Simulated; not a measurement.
# Collinear magnetic orders of MnV

A self-consistent run ends on one state, which hangs on the start. Several orders of MnV are therefore started and their energies compared.

Program: an electronic-structure code. Level of theory: PBEsol; plane-wave spin-polarised DFT, collinear, default PAW files, self-consistent single point. Results are calculated unless marked as measured.

**1. The structure**

It takes space group Pm-3m (No. 221, cubic). Conventional cell: a = 2.900 Å, b = 2.900 Å, c = 2.900 Å, α = 90.00°, β = 90.00°, γ = 90.00°. Mn has 8 V at 2.51 Å nearest. V has 8 Mn at 2.51 Å nearest. Farther neighbours are not listed.

Coordinates:

```cif
data_structure
_symmetry_space_group_name_H-M 'Pm-3m'
_symmetry_Int_Tables_number 221
_cell_length_a 2.9000
_cell_length_b 2.9000
_cell_length_c 2.9000
_cell_angle_alpha 90.000
_cell_angle_beta 90.000
_cell_angle_gamma 90.000
_cell_volume 24.39
loop_
_atom_site_label
_atom_site_type_symbol
_atom_site_symmetry_multiplicity
_atom_site_Wyckoff_symbol
_atom_site_fract_x
_atom_site_fract_y
_atom_site_fract_z
_atom_site_occupancy
Mn1 Mn 1 a 0.00000 0.00000 0.00000 1
V1 V 1 b 0.50000 0.50000 0.50000 1
```

**2. Run 1 (ferro +)**

The first start has every moment pointing the same way.

Contents of input.yaml:

```yaml
crystal:
  lattice:
    - [2.9, 0.0, 0.0]
    - [0.0, 2.9, 0.0]
    - [0.0, 0.0, 2.9]
  atoms:
    - { symbol: Mn, position: [0.0, 0.0, 0.0], spin: 3.5 }
    - { symbol: V, position: [0.5, 0.5, 0.5] }
magnetization:
  spin_polarized: true
kpoints:
  mp_grid: { grid: [12, 12, 12] }
hamiltonian:
  xc: pbesol
scf:
  occupations: { method: fermi_dirac, width: 0.1 }
  lower_state_search: "off"
checkpoint:
  write: ground.run
  compress: false
  write_wavefunctions: false
  write_every: 100000
```

Command:

```console
$ dft run input.yaml --threads 2 --pin off --max-ram 5120MiB --backend cpu --events-out ev --progress --plain --runs-dir out
```

Numbers of over 12 decimals in the logs are rounded to 6 here.

The log of the run:

```text
Engine: dft, aarch64-unknown-linux-gnu
Pseudopotentials: kind: paw
Pseudopotential: Mn, paw, valence charge 15, recommended cutoff 420 eV (normal), Mn.paw
Pseudopotential: V, paw, valence charge 13, recommended cutoff 420 eV (normal), V.paw
Functional definition: PBEsol
  exchange = pbesol_x
  correlation = pbesol_c
Crystal: 2 atoms, lattice volume = 24.389 Å³
Basis set: ecut = 420 eV, 461 PW (Γ)
Bands: 20, of which v1, the nominal top of the filled ones, is band 14 counted from 1 (13 counted from 0)
Symmetry: 48 space group operations
Space group: Pm-3m (ITA 221), of the structure as read, at distance tolerance 2.9e-5 Å
Magnetic group: BNS 221.92 (UNI 1594), of the structure as read, at distance tolerance 2.9e-5 Å
k-points: 84 of 1728
Non-local potential: Mn, projectors of the file, l = 0: 3, l = 1: 2, l = 2: 3, l = 3: 1
Non-local potential: V, projectors of the file, l = 0: 3, l = 1: 2, l = 2: 3, l = 3: 1
PAW form: soft (Blöchl's): semilocal exchange-correlation on the pseudo side does not see the compensation charge
PAW frozen core: Mn, regenerated for the run's functional, and the local potential with it (the file was generated under x = pbe(κ = 0.804, μ = 0.219515), c = pbe(β = 0.066725))
PAW frozen core: V, regenerated for the run's functional, and the local potential with it (the file was generated under x = pbe(κ = 0.804, μ = 0.219515), c = pbe(β = 0.066725))
PAW one-centre angular grid: Mn, 590 points (default); XC on 64 Gauss nodes
PAW one-centre angular grid: V, 590 points (default); XC on 64 Gauss nodes
Initial density: superposition of atomic densities (chi_scale 0.1, normalization cell)
Starting moments: Σ|m| = 3.5 μB on 1 of 2 sites
Initial wavefunctions: pseudopotential atomic-orbital guess
Functional: x = pbesol(κ = 0.804, μ = 0.123457), c = pbesol(β = 0.046)
SCF iter   1: F=—  HF=-6754.420616 eV  |F-HF|=—  |Δ(HF+E_count)|=         —  Δρ=1.40e-1 (↑1.40e-1 ↓1.03e-1)  dr2=3.46e0  dr2_m=2.62e0  M=1.059 μB ∫|m|=2.597 μB  β_m=0.30  ethr=3.10e-3  ⟨swp⟩=3.9  Hψ=11922  notcnv=0
preconditioner: auto → none  [metal: Δε(μ)=0.014 eV  Ē_g=5.401 eV  σ=0.100 eV  W_gap=0.04  n_scr=6 (ndim 8)  ℏωp=26.0 eV  f_vac=0.000  D(μ)=2.36/eV (n_scr^D=26)  sad-step TF]
SCF iter   2: F=—  HF=-6753.972671 eV  |F-HF|=—  |Δ(HF+E_count)|=   4.48e-1  Δρ=1.43e-1 (↑1.43e-1 ↓7.69e-2)  dr2=1.29e0  dr2_m=2.57e0  M=0.914 μB ∫|m|=2.893 μB  β_m=0.30  ethr=3.10e-3  ⟨swp⟩=3.0  Hψ=7206  notcnv=0
SCF iter   3: F=—  HF=-6754.339181 eV  |F-HF|=—  |Δ(HF+E_count)|=   3.67e-1  Δρ=1.56e-1 (↑7.05e-2 ↓1.56e-1)  dr2=7.58e0  dr2_m=1.82e0  M=0.972 μB ∫|m|=2.969 μB  β_m=0.30  ethr=3.10e-3  ⟨swp⟩=2.5  Hψ=6335  notcnv=0
SCF iter   4: F=—  HF=-6753.910858 eV  |F-HF|=—  |Δ(HF+E_count)|=   4.28e-1  Δρ=8.75e-2 (↑8.75e-2 ↓8.52e-2)  dr2=3.85e-2  dr2_m=1.65e0  M=0.847 μB ∫|m|=3.357 μB  β_m=0.30  ethr=3.10e-3  ⟨swp⟩=2.0  Hψ=5542  notcnv=0
SCF iter   5: F=—  HF=-6754.119796 eV  |F-HF|=—  |Δ(HF+E_count)|=   2.09e-1  Δρ=7.19e-2 (↑7.11e-2 ↓7.19e-2)  dr2=3.00e-2  dr2_m=1.14e0  M=0.680 μB ∫|m|=3.208 μB  β_m=0.30  ethr=1.38e-4  ⟨swp⟩=2.2  Hψ=5984  notcnv=0
Mixer restart at iter 5: flushing history
spin-set hold released at iteration 5 (the charge has settled, or the pull on large starting moments outlasts its swing): the magnetisation degrees of freedom join the quasi-Newton model from the next iteration; the mixer history was flushed
SCF iter   6: F=—  HF=-6754.271478 eV  |F-HF|=—  |Δ(HF+E_count)|=   1.52e-1  Δρ=7.47e-2 (↑7.47e-2 ↓5.10e-2)  dr2=4.27e-1  dr2_m=8.28e-1  M=0.530 μB ∫|m|=3.139 μB  β_m=0.65  ethr=1.07e-4  ⟨swp⟩=2.1  Hψ=5495  notcnv=0
SCF iter   7: F=—  HF=-6755.762478 eV  |F-HF|=—  |Δ(HF+E_count)|=    1.49e0  Δρ=2.03e-1 (↑8.81e-2 ↓2.03e-1)  dr2=2.35e1  dr2_m=8.05e-1  M=0.356 μB ∫|m|=2.301 μB  β_m=0.15  ethr=1.07e-4  ⟨swp⟩=3.4  Hψ=8557  notcnv=0  recentre
SCF iter   8: F=—  HF=-6754.423713 eV  |F-HF|=—  |Δ(HF+E_count)|=    1.34e0  Δρ=4.17e-2 (↑4.17e-2 ↓3.97e-2)  dr2=5.10e-2  dr2_m=3.59e-1  M=0.375 μB ∫|m|=2.776 μB  β_m=0.33  ethr=1.07e-4  ⟨swp⟩=2.7  Hψ=8290  notcnv=0
SCF iter   9: F=—  HF=-6754.534888 eV  |F-HF|=—  |Δ(HF+E_count)|=   1.11e-1  Δρ=2.29e-2 (↑1.38e-2 ↓2.29e-2)  dr2=4.90e-2  dr2_m=7.05e-2  M=0.056 μB ∫|m|=2.128 μB  β_m=0.67  ethr=1.07e-4  ⟨swp⟩=2.3  Hψ=6874  notcnv=0
[...]
SCF iter  14: F=—  HF=-6754.623069 eV  |F-HF|=—  |Δ(HF+E_count)|=   8.74e-4  Δρ=1.85e-3 (↑1.30e-3 ↓1.85e-3)  dr2=2.56e-3  dr2_m=4.62e-5  M=-0.005 μB ∫|m|=0.082 μB  β_m=0.95  ethr=9.75e-6  ⟨swp⟩=2.1  Hψ=5587  notcnv=0
SCF iter  15: F=—  HF=-6754.623059 eV  |F-HF|=—  |Δ(HF+E_count)|=   9.65e-6  Δρ=1.00e-3 (↑1.00e-3 ↓6.94e-4)  dr2=7.30e-4  dr2_m=6.42e-6  M=-0.003 μB ∫|m|=0.035 μB  β_m=0.70  ethr=9.14e-6  ⟨swp⟩=1.1  Hψ=3553  notcnv=0
SCF iter  16: F=—  HF=-6754.623033 eV  |F-HF|=—  |Δ(HF+E_count)|=   2.64e-5  Δρ=4.27e-4 (↑4.27e-4 ↓1.72e-4)  dr2=1.01e-4  dr2_m=3.80e-6  M=-0.002 μB ∫|m|=0.028 μB  β_m=0.68  ethr=2.61e-6  ⟨swp⟩=1.0  Hψ=3360  notcnv=0
SCF iter  17: F=—  HF=-6754.623040 eV  |F-HF|=—  |Δ(HF+E_count)|=   7.37e-6  Δρ=1.71e-4 (↑1.71e-4 ↓9.98e-5)  dr2=2.10e-5  dr2_m=3.32e-7  M=-0.001 μB ∫|m|=0.007 μB  β_m=0.84  ethr=3.61e-7  ⟨swp⟩=1.6  Hψ=3683  notcnv=0
SCF iter  18: F=—  HF=-6754.623041 eV  |F-HF|=—  |Δ(HF+E_count)|=   1.35e-6  Δρ=2.32e-5 (↑1.81e-5 ↓2.32e-5)  dr2=5.11e-7  dr2_m=3.02e-9  M=0.000 μB ∫|m|=0.001 μB  β_m=0.86  ethr=7.49e-8  ⟨swp⟩=1.3  Hψ=3519  notcnv=0
iter 19 did not close the SCF: its close was put off for a magnetic moment that had not settled (scf_convergence_deferred on its scf_iter line)
SCF iter  19: F=-6754.623041 eV  HF=-6754.623041 eV  |F-HF|=4.40e-8  |Δ(HF+E_count)|=   4.69e-9  Δρ=7.55e-6 (↑7.55e-6 ↓5.61e-6)  dr2=4.76e-8  dr2_m=5.97e-10  M=0.000 μB ∫|m|=0.000 μB  β_m=0.91  ethr=3.57e-10  ⟨swp⟩=1.1  Hψ=7620  notcnv=0
iter 20 did not close the SCF: its close was put off for a magnetic moment that had not settled (scf_convergence_deferred on its scf_iter line)
SCF iter  20: F=-6754.623041 eV  HF=-6754.623041 eV  |F-HF|=2.26e-9  |Δ(HF+E_count)|=   2.25e-9  Δρ=1.79e-6 (↑1.79e-6 ↓1.23e-6)  dr2=2.44e-9  dr2_m=4.57e-11  M=0.000 μB ∫|m|=0.000 μB  β_m=0.95  ethr=1.70e-10  ⟨swp⟩=1.0  Hψ=7395  notcnv=0
SCF iter  21: F=-6754.623041 eV  HF=-6754.623041 eV  |F-HF|=2.46e-11  |Δ(HF+E_count)|=  1.16e-10  Δρ=2.07e-7 (↑2.07e-7 ↓1.32e-7)  dr2=2.79e-11  dr2_m=1.12e-12  M=0.000 μB ∫|m|=0.000 μB  ethr=8.73e-12  ⟨swp⟩=1.0  Hψ=7499  notcnv=0
WARN: the starting moments were not kept: the SCF closed with an absolute magnetisation of 1.4e-5 μB, where they sum to 3.5 μB in size (1 site). That is at most 0.1 of that sum. Measured as dr2_m measures the in/out step, that magnetisation stands 1.1e-10 eV from none, at or under the dr2_threshold of 1.0e-7 eV: it is no larger than a step whose dr2_m would equal this threshold. The system may hold no moment; this SC [...]
SCF 1 converged in 21 iterations: F = -6754.623041 eV  dr2 = 2.79e-11
  greatest PAW one-centre occupation: 1.000 electrons in one spin orbital (limit 2), on the Mn atom at site 0 (counted from 0), in its partial waves of l = 0
SCF converged after 21 iterations
Magnetization: 0.0000 μB (14.0000 up, 14.0000 down)
Absolute magnetization: 0.0000 μB (∫|ρ↑−ρ↓|, with the PAW one-centre terms)
Spin contamination: 0.0000 ħ² per cell (⟨S²⟩ above its minimum at these occupations)
Per-site moments (μB) at R_I (Å): [(7.585127585448403e-6, 1.035983), (-5.454643072092324e-6, 1.035983)]
Free energy (F): -6754.623041 eV
Harris-Foulkes:  -6754.623041 eV  (|F-HF|=2.46e-11)
Internal energy: -6754.592902 eV  (E = F + TS)
E sigma→0 (E₀):  -6754.607971 eV
Entropy (-TS):   -0.030140 eV (-15.070 meV/atom)
Fermi energy:    18.177470 eV
--- Per-component energies (eV) ---
  E_band       = -318.902304
  E_kinetic    = 643.918949
  E_local      = -2530.664098  (includes V_loc(G=0)·N_el)
  E_nonlocal   = 192.166358
  E_hartree    = 1088.371913
  E_xc         = -244.541066
  E_vxc        = -312.867124  (∫ρ·V_xc dr)
  E_paw        = -2352.292795  (= ΣΔE_a)
  E_vpaw       = -488.200492  (= ΣTr[D̂ρ^β])
  E_aug_tail   = 0.000265  (compensation charges beyond the density's cutoff)
  E_ewald      = -3551.871757
  E_core_change = 0.319329  (= ΣΔE_core)
  E_smearing   = -0.030140  (= −TS)
  E_closure    = 0.000000  (closes the sum)
  Σ components = -6754.623041   (vs F -6754.623041, Δ=0.00e0)
```

It took 3.5 s on 2 threads of Arm Neoverse V2, shared host; peak memory 0.33 GiB; 6.8 s of CPU time.

The column dr2 measures how far the density is from self-consistency, as an energy; F and HF (Harris–Foulkes) agree once it is small.

The site moment vanishes on all atoms.

The run ends non-magnetic by the rule used here (no moment over 0.15 μB; the largest is 0.000).

**3. Start 2: antiferro q=(0,0,1/2) +−**

Wavevectors q are in fractions of the reciprocal vectors of the first cell as typed.

Opposed moments come next; the k mesh has the same density, so that energies compare.

This order needs a doubled cell of 4 atoms.

input.yaml, the sections that differ from step 2:

```yaml
crystal:
  lattice:
    - [2.9, 0.0, 0.0]
    - [0.0, 2.9, 0.0]
    - [0.0, 0.0, 5.8]
  atoms:
    - { symbol: Mn, position: [0.0, 0.0, 0.0], spin: 3.5 }
    - { symbol: Mn, position: [0.0, 0.0, 0.5], spin: -3.5 }
    - { symbol: V, position: [0.5, 0.5, 0.25] }
    - { symbol: V, position: [0.5, 0.5, 0.75] }
kpoints:
  mp_grid: { grid: [12, 12, 6] }
# magnetization, hamiltonian, scf, checkpoint: as in step 2
```

The log of the run:

```text
[...]
Crystal: 4 atoms, lattice volume = 48.778 Å³
Basis set: ecut = 420 eV, 943 PW (Γ)
Bands: 38, of which v1, the nominal top of the filled ones, is band 28 counted from 1 (27 counted from 0)
Symmetry: 16 space group operations
[...]
k-points: 112 of 864
[...]
Starting moments: Σ|m| = 7 μB on 2 of 4 sites
Starting magnetic order: antiferromagnet; a translation exchanges its spin sublattices: spin-degenerate at every k-point
[...]
SCF iter   1: F=—  HF=-13509.005362 eV  |F-HF|=—  |Δ(HF+E_count)|=         —  Δρ=1.14e-1 (↑1.14e-1 ↓1.14e-1)  dr2=6.80e0  dr2_m=4.29e0  M=0.000 μB ∫|m|=4.190 μB  β_m=0.30  ethr=3.10e-3  ⟨swp⟩=3.5  Hψ=13116  notcnv=0  defer=1
[...]
spin=Collinear: Kerker preconditioning applied to the charge; magnetization (m = ρ↑ − ρ↓) channel mixes plain (no charge-response kernel on spin).
SCF iter   2: F=—  HF=-13507.962602 eV  |F-HF|=—  |Δ(HF+E_count)|=    1.04e0  Δρ=1.00e-1 (↑1.00e-1 ↓1.00e-1)  dr2=2.40e0  dr2_m=3.81e0  M=0.000 μB ∫|m|=4.400 μB  β_m=0.30  ethr=3.10e-3  ⟨swp⟩=2.5  Hψ=7976  notcnv=0  defer=9
[...]
SCF iter  15: F=-13509.246083 eV  HF=-13509.246083 eV  |F-HF|=4.97e-9  |Δ(HF+E_count)|=  1.09e-11  Δρ=1.58e-6 (↑1.58e-6 ↓1.58e-6)  dr2=5.23e-9  dr2_m=9.70e-12  M=0.000 μB ∫|m|=0.000 μB  ethr=1.60e-11  ⟨swp⟩=1.4  Hψ=9651  notcnv=0
[...]
SCF 1 converged in 15 iterations: F = -13509.246083 eV  dr2 = 5.23e-9
[...]
SCF converged after 15 iterations
Magnetization: 0.0000 μB (28.0000 up, 28.0000 down)
Absolute magnetization: 0.0000 μB (∫|ρ↑−ρ↓|, with the PAW one-centre terms)
[...]
Per-site moments (μB) at R_I (Å): [(1.57589503681564e-6, 1.035983), (-1.57589503681564e-6, 1.035983), (0, 1.035983), (0, 1.035983)]
Free energy (F): -13509.246083 eV
[...]
Internal energy: -13509.185803 eV  (E = F + TS)
E sigma→0 (E₀):  -13509.215943 eV
Entropy (-TS):   -0.060280 eV (-15.070 meV/atom)
Fermi energy:    18.177476 eV
[...]
```

It took 6.8 s on 2 threads; peak memory 0.51 GiB; 13 s of CPU time.

The site moment vanishes on all atoms.

The run ends non-magnetic by the rule used here (no moment over 0.15 μB; the largest is 0.000).

**4. Results**

| Item | Value |
| --- | --- |
| lowest state found | non-magnetic |
| starts that kept a moment | 0 of 2 |

What this shows: None of the 2 starts keeps a moment, so these runs find no magnetism at this level; orders in larger cells may still exist. The runs' energies spread over under 0.001 meV an atom.

**Limits.** Only free energies at a smearing of 0.1 eV are compared; with states at the Fermi level the differences shift at zero width. Only 1 distinct collinear end states were compared; further patterns, canted and longer-period orders are not in the ranking. The cell is a database entry; whether it is the phase that this substance takes at low temperature was not checked, so the results belong to this structure alone. The program's own search for lower states was off in the run that this rests on.

[Logs and program files are shortened in this print: banners, set-up blocks, solver, clock and traceback lines can be left out without a mark of their own.]

[Logs are printed without paths, hosts, clocks, repeated set-up lines and the standing remarks that a program may print on its own settings, such as how far it seeks lower states.]

[Hosts, paths, dates, database ids (printed as entryN), source tags and the programs' standing remarks are cut or masked in the printed files.]

[Where a cell is said to come from a database of computed structures, the database is the Materials Project.]
